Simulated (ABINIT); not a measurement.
**RbCl (Fm-3m): how ε∞ follows the gap**

The empty bands of RbCl (Fm-3m) are shifted up rigidly by Δ, and ε∞ is computed for each shift.

Cell: a, b, c = 4.630, 4.630, 4.630 Å (primitive vectors), 2 atoms.

Method: ABINIT 10.8.3, PBE, independent particles, k-mesh 9×9×9, Lorentzian half width 0.04 eV.

Launch of the response step: `optic optic.abi`. The series took 45 s in all, its band step included, on 4 threads of Arm Neoverse V2, with other jobs on the host.

| Δ (eV) | ε∞ |
| --- | --- |
| 0.00 | 2.598 |
| 0.40 | ? |
| 0.80 | 2.484 |
| 1.20 | 2.434 |
| 1.60 | 2.387 |
| 2.00 | 2.343 |

With one effective transition at E₀ and fixed dipole strength, ε∞ − 1 = A/(E₀ + Δ), so 1/(ε∞ − 1) is linear in Δ.

Working, on the rows shown:

| x = Δ (eV) | y = 1/(ε∞ − 1) |
| --- | --- |
| 0 | 0.625782 |
| 0.8 | 0.673854 |
| 1.2 | 0.69735 |
| 1.6 | 0.720981 |
| 2 | 0.744602 |

Means: x̄ = 1.12, ȳ = 0.69251. Σ(x − x̄)(y − ȳ) = 0.1406, Σ(x − x̄)² = 2.368. Slope = 0.1406 / 2.368 = 0.05937; intercept = ȳ − slope · x̄ = 0.62601. Turned back into ε∞, the line misses the rows shown by at most 0.00075.

Task: Predict the last column of the withheld row from the fit.

Result: At x = 0.4 the line gives y = 0.64976, that is 2.539. The run gave 2.538, so the interpolation is off by 0.001, 0.4 % of the range in the table.

Refitted with all rows, the slope is 0.05928 and the intercept 0.62618. These give E₀ = intercept/slope = 10.6 eV, far above the least direct gap of 5.05 eV: most of the screening comes from transitions well over the edge. Over the first step ε∞ falls by 6 % per eV. The cell comes from an older database entry, whose edges can be off by a per cent or so. Excitons are left out and so are local fields; PBE gaps are as a rule too small. The values come from a sum over the points of one k-mesh and carry its error, which grows as the direct gap shrinks. Spin-orbit coupling is left out.
